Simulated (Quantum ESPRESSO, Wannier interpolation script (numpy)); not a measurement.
# Anomalous Nernst conductivity of L1₀ FePt from the energy slope of its Hall conductivity

## Problem

Ordered FePt (L1₀, space group P4/mmm) is a ferromagnet with a strong easy axis. A film magnetised along that axis can turn a heat flow into a transverse voltage without an applied field, which makes it a candidate for heat-flux sensors. The intrinsic part of this response is the anomalous Nernst conductivity $\alpha_{xy}$, defined by

$$J_i=\sigma_{ij}E_j+\alpha_{ij}(-\partial_jT).$$

The Hall conductivity $\sigma_{xy}$ has been computed from Wannier-interpolated PBE bands with spin-orbit coupling, at the measured cell; the starting structure came from the Crystallography Open Database. The majority spin points along $+z$, so the magnetisation points along $-z$. Both $\sigma_{xy}$ and $\alpha_{xy}$ change sign if the magnetisation is taken along $+z$.

| quantity | symbol | value | unit | origin |
| --- | --- | --- | --- | --- |
| energy step of the table | $h$ | 0.05 | eV | from the table |
| temperature | $T$ | 300 | K | temperature of the reference calculation |
| second temperature | $T_2$ | 500 | K | chosen condition |
| cell volume | $V$ | 27.59 | Å³ | from the cell |
| σ_xy at the Fermi level on the next coarser mesh (60×60×45), as a measure of convergence | $\sigma_{coarse}$ | −749.1 | S/cm | computed [1] |
| root-mean-square miss of the Wannier interpolation on the bands | $\delta E$ | 28 | meV | computed [1] |

[1] Computed: Quantum ESPRESSO and Wannier90, PBE, k mesh 6×6×5, smearing 0.05 eV.

Constants: $k_B$ = 8.6173×10⁻⁵ eV/K; $k_B$ = 1.3806×10⁻²³ J/K; $e$ = 1.6022×10⁻¹⁹ C; $G_0$ = 7.7481×10⁻⁵ S.

The chemical potential is shifted through fixed bands, with occupations at 300 K:

σ_xy against the chemical potential (rigid bands), from the Fermi level (computed: Quantum ESPRESSO and Wannier90, PBE, k mesh 6×6×5, smearing 0.05 eV, spin-orbit coupling, Wannier-interpolated Berry curvature on 92×92×69 points, occupations at 300 K, majority spin along Cartesian (0, 0, 1)):

| μ − E_F (eV) | σ_xy (S/cm) |
| --- | --- |
| −0.1000 | −858.1 |
| −0.05000 | −825.2 |
| 0 | −784.7 |
| 0.05000 | −737.9 |
| 0.1000 | −708.7 |

1. Derive Mott's relation between $\alpha_{xy}$ and the slope of $\sigma_{xy}$, with its first correction. What changes if the slope is taken from a conductivity already smeared by temperature?
2. Find the slope at the Fermi level by two difference formulas, then $\alpha_{xy}$ at 300 K and, by linear scaling, at 500 K.
3. Express the conductivities in their natural units per cell length.
4. Compare with the full energy integral and decide where $\alpha_{xy}$ is linear in $T$.

## From the energy window to Mott's relation

Let $\sigma_0(E)$ be the zero-temperature Berry-curvature conductivity with the bands filled up to $E$, and $f$ the Fermi function. The starting equations, for carriers of charge $-e$, are

$$\sigma(\mu,T)=\int\sigma_0(E)\left(-\frac{\partial f}{\partial E}\right)dE,$$

$$\alpha=-\frac{1}{eT}\int\sigma_0(E)(E-\mu)\left(-\frac{\partial f}{\partial E}\right)dE.$$

They keep only the intrinsic response of zero-temperature bands. Skew scattering, side jumps and the fall of the magnetisation with temperature are left out.

The next approximation is that $\sigma_0$ is smooth over the thermal window, so that it can be expanded about $\mu$. Since $-\partial f/\partial E$ is even in $E-\mu$, only odd derivatives survive in $\alpha$. With $x=(E-\mu)/k_BT$, integration by parts gives the two moments needed:

$$\int_{-\infty}^{\infty}x^2\left(-\frac{df}{dx}\right)dx=4\int_0^\infty\frac{x\,dx}{e^x+1}=4\cdot\frac{\pi^2}{12}=\frac{\pi^2}{3},$$

$$\int_{-\infty}^{\infty}x^4\left(-\frac{df}{dx}\right)dx=8\int_0^\infty\frac{x^3dx}{e^x+1}=8\cdot\frac{7\pi^4}{120}=\frac{7\pi^4}{15}.$$

Hence

$$\alpha=-\frac{\pi^2}{3}\frac{k_B^2T}{e}\left[\sigma_0'+\frac{7\pi^2}{30}(k_BT)^2\sigma_0'''+\dots\right].$$

The first term is Mott's relation, linear in $T$; the second grows as $T^3$.

The slope of the smeared conductivity has a similar expansion:

$$\frac{\partial\sigma(\mu,T)}{\partial\mu}=\sigma_0'+\frac{5\pi^2}{30}(k_BT)^2\sigma_0'''+\dots$$

It therefore already contains five sevenths of the first correction. A finite energy step smooths the slope further. The result below is thus an estimate for 300 K, rather than the low-temperature limit of Mott's law.

## The slope at the Fermi level

The central difference gives

$$\sigma'\approx\frac{\sigma(+h)-\sigma(-h)}{2h}=\frac{-737.9+825.2}{2\times0.05000}=873.0\ \text{S/(cm eV)}.$$

The five-point formula also uses the values at $\pm2h$:

$$\sigma'_5=\frac{8[\sigma(+h)-\sigma(-h)]-[\sigma(+2h)-\sigma(-2h)]}{12h}$$

$$\sigma'_5=\frac{8\times87.30-149.4}{12\times0.05000}=\frac{549.0}{0.6}=915.0\ \text{S/(cm eV)}.$$

## The Nernst conductivity

With $k_B$ in eV/K, division by $e$ turns one electronvolt into a volt:

$$P=\frac{\pi^2}{3}\frac{k_B^2T}{e}=\frac{\pi^2}{3}(8.6173\times10^{-5})^2\times300=7.329\times10^{-6}\ \text{V eV/K}.$$

A factor of 100 converts S/cm to S/m:

$$\alpha=-7.329\times10^{-6}\times873.0\times100=-0.640\ \text{A/(m K)},$$

$$\alpha_5=-7.329\times10^{-6}\times915.0\times100=-0.671\ \text{A/(m K)}.$$

Linear scaling of the first value gives

$$\alpha(T_2)=-0.640\times\frac{500}{300}=-1.07\ \text{A/(m K)}.$$

## Natural units

Planck's constant is written $2\pi\hbar$ here, because $h$ denotes the energy step. The mean cell length is $V^{1/3}=3.022$ Å, so

$$\alpha_0=\frac{k_Be}{2\pi\hbar V^{1/3}}=\frac{1.3806\times10^{-23}\times1.6022\times10^{-19}}{6.6261\times10^{-34}\times3.022\times10^{-10}}=11.0\ \text{A/(m K)}.$$

The Hall conductivity in units of $e^2/(2\pi\hbar V^{1/3})$ is

$$\tilde\sigma=\frac{-784.7\times100\times3.022\times10^{-10}}{(7.7481\times10^{-5})/2}=-0.612.$$

Putting these units into Mott's relation gives $\alpha/\alpha_0=-(\pi^2/3)k_BT\,d\tilde\sigma/dE$. The Hall conductivity is a sizeable fraction of its unit, whereas $\alpha$ is only about 6 % of its own, because $\tilde\sigma$ changes little over an energy of about $3k_BT$.

## Comparison and the range of linearity

| quantity | model | reference value | unit | model less reference |
| --- | --- | --- | --- | --- |
| α_xy at T, central difference | −0.640 | −0.667 (a) | A/(m K) | +0.027 (+4.0 %) |
| α_xy at T, five-point slope | −0.671 | −0.667 (a) | A/(m K) | −0.0040 (−0.6 %) |
| α_xy at the second temperature | −1.07 | −0.933 (a) | A/(m K) | −0.137 (−14.7 %) |

(a) Full calculation: the same bands, integral over the Fermi window carried out on a fine energy grid.

The reference integrates over the Fermi window using the same interpolated bands, so it tests the use of the smeared slope, but not the functional, the interpolation or the sampling mesh. At 300 K it lies between the two difference estimates, whose spread shows the doubt left by the finite energy step alone. This is agreement, but it is helped by the thermal smearing already present in the slope. The full integral at other temperatures shows how much that matters:

For reference: α_xy/T from the full integral at other temperatures (full calculation: the same bands):

| T (K) | α/T (10⁻³ A/(m K²)) |
| --- | --- |
| 50 | −11.3 |
| 100 | −5.80 |
| 150 | −3.64 |
| 200 | −2.81 |
| 400 | −1.99 |

A linear law would make $\alpha/T$ constant. Instead, its magnitude at 50 K is about five times that at 300 K. **On the mesh used here, the full integral has no strictly linear range between 50 and 500 K.** As a rough proportionality, the 300 K estimate, $\alpha/T=-2.13\times10^{-3}$ A/(m K²), overshoots the magnitude by about 7 % at 400 K and 15 % at 500 K. At 200 K it is already a quarter too small.

The reason is visible when the exact integral is integrated by parts:

$$\alpha=-\frac{1}{eT}\int\sigma_0'(E)W(E)\,dE,\qquad W(E)=\int_E^\infty(E'-\mu)\left(-\frac{\partial f}{\partial E'}\right)dE'.$$

The weight $W$ is positive, peaks at $\mu$ and widens with temperature, so $\alpha/T$ measures an average slope. In the table of $\sigma_{xy}$, σ rises by roughly 41 and 47 S/cm over the two inner intervals, but by only about 33 and 29 S/cm over the outer ones. A wider window takes in more of the flatter parts, which accounts for the direction of the miss at 500 K.

At low temperature, $\alpha$ itself stays near −0.6 A/(m K) from 50 to 200 K. A sharp step $\Delta\sigma$ in $\sigma_0$ at the Fermi level would do this: there $W(\mu)=k_BT\ln2$, and

$$\alpha=-\frac{k_B\ln2}{e}\Delta\sigma,$$

independent of $T$. A step of finite width restores the linear law only once $k_BT$ is well below that width. The computed integral thus behaves as if $\sigma_0$ had structure within a few meV of the Fermi level, and on this mesh any linear regime lies below 50 K. Its slope can't be read from the smeared table used here.

Whether real FePt has this structure is not settled. The interpolation misses the bands by 28 meV (root mean square), while $k_BT$ at 50 K is only about 4 meV; an avoided crossing could easily be misplaced, and a finite sampling mesh can itself produce small steps. The worst miss is several times the root mean square, though it need not lie near the Fermi level. The 6×6×5 mesh in the source lines is that of the self-consistent density; the Wannier functions were built on a coarser one. That density is itself the coarsest of three computed, in plane-wave cutoff as well as in k mesh, and the tables hold no $\alpha_{xy}$ for the finer two. Symmetrising the Hall conductivity also removed a part that the crystal forbids, and this part is larger than the mesh difference discussed next. The sampling mesh also limits the value at 300 K. At the Fermi level, $\sigma_{xy}$ differs from the next coarser mesh by 784.7 − 749.1 = 35.6 S/cm, against a rise of 87.30 S/cm across the central difference. A shift common to all energies would leave the slope alone; the same shift at only one end of the difference would change it by 35.6 / 87.30 = 41 %. The tables can't tell which case is nearer, because they give the coarser mesh at one energy only. $\alpha_{xy}$ was also computed on coarser meshes, but those values are left out here. The mesh error of the reference value, −0.667 A/(m K), therefore stays open, and the few per cent between the estimates and the integral must not be taken for it.

Measured cost of this study's runs, whether or not they are used above (PBE, spin-orbit, FePt, 2 atoms), on shared hosts:

| program | run | k-mesh | cutoff | hardware | wall time |
| --- | --- | --- | --- | --- | --- |
| Quantum ESPRESSO's pw.x | SCF | 6×6×5 | 925.2 eV | 4 MPI ranks of Intel Xeon at 2.70GHz | 40 s |
| Quantum ESPRESSO's pw.x | states at fixed density | 4×4×3 | 925.2 eV | 4 MPI ranks of Intel Xeon at 2.70GHz | 65 s |
| Wannier interpolation script | sums over meshes up to 92×92×69 | 4×4×3 | 925.2 eV | 4 threads of Intel Xeon at 2.70GHz | 1.8 min |
| Quantum ESPRESSO's pw.x | SCF | 8×8×6 | 1047.6 eV | 4 MPI ranks of Intel Xeon at 2.70GHz | 70 s |
| Quantum ESPRESSO's pw.x | SCF | 10×10×7 | 1224.5 eV | 4 MPI ranks of Intel Xeon at 2.70GHz | 2.5 min |

Each time is that of one step. Some steps read the files of earlier runs, which need not all be listed here.

[This study's Quantum ESPRESSO runs used version 7.5.]
